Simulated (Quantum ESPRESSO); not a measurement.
# GaAs: band edges, effective masses and transport

Aim: where do the bands of GaAs have their extrema, how heavy are electrons and holes, and what Seebeck coefficient follows?

Program: Quantum ESPRESSO 7.5. Level of theory: DFT PBEsol, scalar-relativistic, plane waves, GBRV ultrasoft pseudopotentials. Results are calculated unless marked as measured.

Experimental background.

“Evidence of valence band perturbations in GaAsN/GaAs(001): A combined variable-angle spectroscopic ellipsometry and modulated photoreflectance investigation” (2008, arxiv:0805.2212) reports for GaAs, zincblende, by variable-angle spectroscopic ellipsometry, parametric critical-point fit (semi-insulating GaAs(001) reference substrate with native oxide, 300 K): band gap (direct gap E0 at Gamma from ellipsometry) 1.412 ± 0.01 eV.

## (1) The starting structure

It takes space group F-43m (No. 216, cubic). Conventional cell: a = 5.653 Å, b = 5.653 Å, c = 5.653 Å, α = 90.00°, β = 90.00°, γ = 90.00°. Ga has 4 As at 2.45 Å nearest. Nearest to As lie 4 Ga at 2.45 Å. Farther neighbours are not listed.

As a file:

```cif
data_structure
_symmetry_space_group_name_H-M 'F-43m'
_symmetry_Int_Tables_number 216
_cell_length_a 5.6530
_cell_length_b 5.6530
_cell_length_c 5.6530
_cell_angle_alpha 90.000
_cell_angle_beta 90.000
_cell_angle_gamma 90.000
_cell_volume 180.65
loop_
_atom_site_label
_atom_site_type_symbol
_atom_site_symmetry_multiplicity
_atom_site_Wyckoff_symbol
_atom_site_fract_x
_atom_site_fract_y
_atom_site_fract_z
_atom_site_occupancy
Ga1 Ga 4 a 0.00000 0.00000 0.00000 1
As1 As 4 d 0.25000 0.25000 0.75000 1
```

## (2) A first look on a coarse mesh

A cheap first run: it tells metal from semiconductor and sets the mesh and the occupations of what follows.

Input file probe.in:

```
 &control
    calculation='scf',
    prefix='x',
    outdir='./tmp',
    pseudo_dir='./pseudo',
    tprnfor=.true.,
    tstress=.true.,
    verbosity='high',
 /
 &system
    ibrav=0,
    nat=2,
    ntyp=2,
    ecutwfc=45.0,
    ecutrho=270.0,
    occupations='smearing',
    smearing='gaussian',
    degauss=0.01,
 /
 &electrons
    conv_thr=1.0d-07,
    mixing_beta=0.7,
    electron_maxstep=100,
 /
ATOMIC_SPECIES
 Ga     69.7230  Ga.upf
 As     74.9216  As.upf
CELL_PARAMETERS angstrom
     0.000000000    2.826500000    2.826500000
     2.826500000    0.000000000    2.826500000
     2.826500000    2.826500000    0.000000000
ATOMIC_POSITIONS crystal
 Ga     0.000000000   0.000000000   0.000000000
 As     0.250000000   0.250000000   0.250000000
K_POINTS automatic
 6 6 6 0 0 0
```

Run with:

```
> OMP_NUM_THREADS=1 mpirun -n 8 pw.x -nk 8 -in probe.in > probe.out
```

The program printed:

```text
Program PWSCF v.7.5

     This program is part of the open-source Quantum ESPRESSO suite
     for quantum simulation of materials; please cite
         "P. Giannozzi et al., J. Phys.:Condens. Matter 21 395502 (2009);
         "P. Giannozzi et al., J. Phys.:Condens. Matter 29 465901 (2017);
         "P. Giannozzi et al., J. Chem. Phys. 152 154105 (2020);
     in publications or presentations arising from this work. More details at

     Message from routine setup:
     using ibrav=0 with symmetry is DISCOURAGED, use correct ibrav instead

     G-vector sticks info
     --------------------
     sticks:   dense  smooth     PW     G-vecs:    dense   smooth      PW
     Sum        1069     703    211                22995    12387    2109

     Using Slab Decomposition

     bravais-lattice index     =            0
     lattice parameter (alat)  =       7.5538  a.u.
     unit-cell volume          =     304.7709 (a.u.)^3
     number of atoms/cell      =            2
     number of atomic types    =            2
     number of electrons       =        24.00
     number of Kohn-Sham states=           16
     kinetic-energy cutoff     =      45.0000  Ry
     charge density cutoff     =     270.0000  Ry
     scf convergence threshold =      1.0E-07
     mixing beta               =       0.7000
     number of iterations used =            8  plain     mixing
     Exchange-correlation= SLA  PW   PSX  PSC
                           (   1   4  10   8   0   0   0)

     celldm(1)=   7.553754  celldm(2)=   0.000000  celldm(3)=   0.000000
     celldm(4)=   0.000000  celldm(5)=   0.000000  celldm(6)=   0.000000

     crystal axes: (cart. coord. in units of alat)
               a(1) = (   0.000000   0.707107   0.707107 )
               a(2) = (   0.707107   0.000000   0.707107 )
               a(3) = (   0.707107   0.707107   0.000000 )

     reciprocal axes: (cart. coord. in units 2 pi/alat)
               b(1) = ( -0.707107  0.707107  0.707107 )
               b(2) = (  0.707107 -0.707107  0.707107 )
               b(3) = (  0.707107  0.707107 -0.707107 )

     PseudoPot. # 1 for Ga read from file:
     ./pseudo/Ga.upf
     Pseudo is Ultrasoft + core correction, Zval = 19.0
     Using radial grid of  871 points,  6 beta functions with:
                l(1) =   0
                l(2) =   0
                l(3) =   1
                l(4) =   1
                l(5) =   2
                l(6) =   2
     Q(r) pseudized with  8 coefficients,  rinner =    1.250   1.250   1.250
                                                       1.250   1.250

     PseudoPot. # 2 for As read from file:
     ./pseudo/As.upf
     Pseudo is Ultrasoft + core correction, Zval =  5.0
     Using radial grid of  875 points,  6 beta functions with:
                l(1) =   0
                l(2) =   0
                l(3) =   1
                l(4) =   1
                l(5) =   2
                l(6) =   2
     Q(r) pseudized with  8 coefficients,  rinner =    1.300   1.300   1.300
                                                       1.300   1.300

     atomic species   valence    mass     pseudopotential
     Ga               19.00    69.72300     Ga( 1.00)
     As                5.00    74.92160     As( 1.00)

     24 Sym. Ops. (no inversion) found

                                    s                        frac. trans.

      isym =  1     identity

 cryst.   s( 1) = (     1          0          0      )
                  (     0          1          0      )
                  (     0          0          1      )

 cart.    s( 1) = (  1.0000000 -0.0000000  0.0000000 )
                  ( -0.0000000  1.0000000  0.0000000 )
                  ( -0.0000000  0.0000000  1.0000000 )

      isym =  2     180 deg rotation - cart. axis [0,0,1]

 cryst.   s( 2) = (     0          1         -1      )
                  (     1          0         -1      )
                  (     0          0         -1      )

 cart.    s( 2) = ( -1.0000000  0.0000000  0.0000000 )
                  (  0.0000000 -1.0000000  0.0000000 )
                  (  0.0000000 -0.0000000  1.0000000 )

      isym =  3     180 deg rotation - cart. axis [0,1,0]

 cryst.   s( 3) = (     0         -1          1      )
                  (     0         -1          0      )
                  (     1         -1          0      )

 cart.    s( 3) = ( -1.0000000 -0.0000000 -0.0000000 )
                  (  0.0000000  1.0000000 -0.0000000 )
                  (  0.0000000  0.0000000 -1.0000000 )

      isym =  4     180 deg rotation - cart. axis [1,0,0]

 cryst.   s( 4) = (    -1          0          0      )
                  (    -1          0          1      )
                  (    -1          1          0      )

 cart.    s( 4) = (  1.0000000  0.0000000 -0.0000000 )
                  ( -0.0000000 -1.0000000 -0.0000000 )
                  ( -0.0000000 -0.0000000 -1.0000000 )

      isym =  5     120 deg rotation - cart. axis [-1,-1,-1]

 cryst.   s( 5) = (     0          0          1      )
[...]
cart.    s( 5) = (  0.0000000  1.0000000 -0.0000000 )
[...]
isym =  6     120 deg rotation - cart. axis [-1,1,1]

 cryst.   s( 6) = (     1         -1          0      )
[...]
cart.    s( 6) = ( -0.0000000 -1.0000000 -0.0000000 )
[...]
isym =  7     120 deg rotation - cart. axis [1,1,-1]

 cryst.   s( 7) = (    -1          1          0      )
[...]
cart.    s( 7) = ( -0.0000000  1.0000000  0.0000000 )
[...]
isym =  8     120 deg rotation - cart. axis [1,-1,1]

 cryst.   s( 8) = (     0          0         -1      )
[...]
cart.    s( 8) = (  0.0000000 -1.0000000  0.0000000 )
[...]
isym =  9     120 deg rotation - cart. axis [1,1,1]

 cryst.   s( 9) = (     0          1          0      )
[...]
cart.    s( 9) = ( -0.0000000  0.0000000  1.0000000 )
[...]
isym = 10     120 deg rotation - cart. axis [-1,1,-1]

 cryst.   s(10) = (    -1          0          1      )
[...]
cart.    s(10) = (  0.0000000 -0.0000000  1.0000000 )
[...]
isym = 11     120 deg rotation - cart. axis [1,-1,-1]

 cryst.   s(11) = (     1          0         -1      )
[...]
cart.    s(11) = (  0.0000000  0.0000000 -1.0000000 )
[...]
isym = 12     120 deg rotation - cart. axis [-1,-1,1]

 cryst.   s(12) = (     0         -1          0      )
[...]
-86.9675 -86.9670 -86.9670  -7.6038  -7.5742  -7.5742  -7.4998  -7.4998
    -5.2679   4.4285   6.7858   6.7858   8.7480  11.4151  11.4151  11.7893

     occupation numbers
     1.0000   1.0000   1.0000   1.0000   1.0000   1.0000   1.0000   1.0000
     1.0000   1.0000   1.0000   1.0000   0.0000   0.0000   0.0000   0.0000

          k = 0.2357 0.2357-0.2357 (  1540 PWs)   bands (ev):

   -86.9677 -86.9671 -86.9671  -7.6444  -7.5642  -7.5642  -7.4979  -7.4979
    -4.4334   1.7522   6.2373   6.2373   8.3143  11.8232  11.8232  14.3253

     occupation numbers
     1.0000   1.0000   1.0000   1.0000   1.0000   1.0000   1.0000   1.0000
     1.0000   1.0000   1.0000   1.0000   0.0000   0.0000   0.0000   0.0000

          k =-0.3536-0.3536 0.3536 (  1538 PWs)   bands (ev):

   -86.9674 -86.9672 -86.9672  -7.6626  -7.5605  -7.5605  -7.4955  -7.4955
    -3.8088   0.4831   6.0220   6.0220   8.0939  11.7535  11.7535  14.7742

     occupation numbers
     1.0000   1.0000   1.0000   1.0000   1.0000   1.0000   1.0000   1.0000
     1.0000   1.0000   1.0000   1.0000   0.0000   0.0000   0.0000   0.0000

          k = 0.2357 0.0000-0.0000 (  1531 PWs)   bands (ev):

[...]
occupation numbers
[...]
k = 0.3536 0.1179-0.1179 (  1549 PWs)   bands (ev):

[...]
occupation numbers
[...]
k =-0.2357-0.4714 0.4714 (  1555 PWs)   bands (ev):

[...]
occupation numbers
[...]
k =-0.1179-0.3536 0.3536 (  1557 PWs)   bands (ev):

[...]
occupation numbers
[...]
k = 0.0000-0.2357 0.2357 (  1558 PWs)   bands (ev):

[...]
occupation numbers
[...]
k = 0.4714 0.0000-0.0000 (  1552 PWs)   bands (ev):

[...]
occupation numbers
[...]
k =-0.1179-0.5893 0.5893 (  1553 PWs)   bands (ev):

[...]
occupation numbers
[...]
k =-0.0000-0.4714 0.4714 (  1550 PWs)   bands (ev):

[...]
occupation numbers
[...]
k =-0.7071 0.0000 0.0000 (  1588 PWs)   bands (ev):

[...]
occupation numbers
[...]
k =-0.2357-0.4714 0.7071 (  1564 PWs)   bands (ev):

[...]
occupation numbers
[...]
k =-0.1179-0.3536 0.5893 (  1556 PWs)   bands (ev):

   -86.9676 -86.9675 -86.9674  -7.6759  -7.5520  -7.5404  -7.5078  -7.4957
    -3.2542   0.6384   3.4674   4.6844  10.7278  11.4373  13.3253  14.5191

     occupation numbers
     1.0000   1.0000   1.0000   1.0000   1.0000   1.0000   1.0000   1.0000
     1.0000   1.0000   1.0000   1.0000   0.0000   0.0000   0.0000   0.0000

          k =-0.7071 0.2357 0.0000 (  1558 PWs)   bands (ev):

   -86.9676 -86.9676 -86.9673  -7.6849  -7.5437  -7.5342  -7.5150  -7.4920
    -3.0189   0.4494   3.7880   3.9281  10.3499  10.5624  14.2314  14.5240

     occupation numbers
     1.0000   1.0000   1.0000   1.0000   1.0000   1.0000   1.0000   1.0000
     1.0000   1.0000   1.0000   1.0000   0.0000   0.0000   0.0000   0.0000

     the Fermi energy is     7.4151 ev

!    total energy              =    -455.01945922 Ry
     estimated scf accuracy    <       0.00000003 Ry
     smearing contrib. (-TS)   =      -0.00000574 Ry
     internal energy E=F+TS    =    -455.01945348 Ry

     The total energy is F=E-TS. E is the sum of the following terms:
     one-electron contribution =    -407.06185046 Ry
     hartree contribution      =     211.28360895 Ry
     xc contribution           =     -79.31116913 Ry
     ewald contribution        =    -179.93004284 Ry

     convergence has been achieved in  10 iterations

     Forces acting on atoms (cartesian axes, Ry/au):

     atom    1 type  1   force =     0.00000000   -0.00000000    0.00000000
     atom    2 type  2   force =     0.00000000   -0.00000000    0.00000000
     The non-local contrib.  to forces
     atom    1 type  1   force =     0.00000000    0.00000000   -0.00000000
     atom    2 type  2   force =    -0.00000000    0.00000000   -0.00000000
     The ionic contribution  to forces
     atom    1 type  1   force =    -0.00000000    0.00000000   -0.00000000
     atom    2 type  2   force =    -0.00000000   -0.00000000   -0.00000000
     The local contribution  to forces
     atom    1 type  1   force =     0.00000000   -0.00000000    0.00000000
     atom    2 type  2   force =    -0.00000000   -0.00000000   -0.00000000
     The core correction contribution to forces
     atom    1 type  1   force =    -0.00000000   -0.00000000    0.00000000
     atom    2 type  2   force =     0.00000000    0.00000000    0.00000000
     The Hubbard contrib.    to forces
     atom    1 type  1   force =     0.00000000    0.00000000    0.00000000
     atom    2 type  2   force =     0.00000000    0.00000000    0.00000000
     The SCF correction term to forces
     atom    1 type  1   force =     0.00000000   -0.00000000   -0.00000000
     atom    2 type  2   force =     0.00000000   -0.00000000   -0.00000000

     Total force =     0.000000     Total SCF correction =     0.000000

     Computing stress (Cartesian axis) and pressure

          total   stress  (Ry/bohr**3)                   (kbar)     P=       -2.73
  -0.00001855   0.00000000   0.00000000           -2.73        0.00        0.00
   0.00000000  -0.00001855   0.00000000            0.00       -2.73        0.00
   0.00000000   0.00000000  -0.00001855            0.00        0.00       -2.73

     kinetic stress (kbar)   8756.93      0.00      0.00
                                0.00   8756.93      0.00
                                0.00      0.00   8756.93

     local   stress (kbar)  -7904.98     -0.00      0.00
                               -0.00  -7904.98      0.00
                                0.00      0.00  -7904.98

     nonloc. stress (kbar)   1410.97      0.00      0.00
                                0.00   1410.97      0.00
                                0.00      0.00   1410.97

     hartree stress (kbar)  33993.72     -0.00     -0.00
                               -0.00  33993.72      0.00
                               -0.00      0.00  33993.72

     exc-cor stress (kbar)   9903.72      0.00     -0.00
                                0.00   9903.72     -0.00
                               -0.00     -0.00   9903.72

     corecor stress (kbar) -17213.88      0.00     -0.00
                                0.00 -17213.88     -0.00
                               -0.00     -0.00 -17213.88

     ewald   stress (kbar) -28949.20      0.00      0.00
                                0.00 -28949.20      0.00
                                0.00      0.00 -28949.20

     hubbard stress (kbar)      0.00      0.00      0.00
                                0.00      0.00      0.00
                                0.00      0.00      0.00

     DFT-D   stress (kbar)      0.00      0.00      0.00
[...]
XDM     stress (kbar)      0.00      0.00      0.00
[...]
dft-nl  stress (kbar)      0.00      0.00      0.00
                                0.00      0.00      0.00
                                0.00      0.00      0.00

     TS-vdW  stress (kbar)      0.00      0.00      0.00
                                0.00      0.00      0.00
                                0.00      0.00      0.00

     MDB     stress (kbar)      0.00      0.00      0.00
                                0.00      0.00      0.00
                                0.00      0.00      0.00

     3D-RISM stress (kbar)      0.00      0.00      0.00
                                0.00      0.00      0.00
                                0.00      0.00      0.00

     Writing all to output data dir ./tmp/x.save/ :
     XML data file, charge density, pseudopotentials, collected wavefunctions

   JOB DONE.
```

Run time: 2.4 s. Hardware: 8 MPI ranks of Arm Neoverse V2, shared host; peak memory 0.08 GiB; 19 s of CPU time.

Numbers from this step:

* free energy: -6190.8551 eV
* energy per atom: -3095.4275 eV
* volume per atom: 22.58 Å³
* pressure: -0.273 GPa
* gap on the ground-state mesh: 0.4503 eV

The cell starts near rest (-0.3 GPa), and the mesh shows a gap of 0.45 eV.

(Continued in part 2 of 6.)

[Launcher and loader lines and one remark on files are left out of these logs.]

[Logs are printed without paths, hosts, clocks, repeated set-up lines and the standing remarks that a program may print on its own settings, such as how far it seeks lower states.]

[Hosts, paths, dates, database ids (printed as entryN), source tags and the programs' standing remarks are cut or masked in the printed files.]
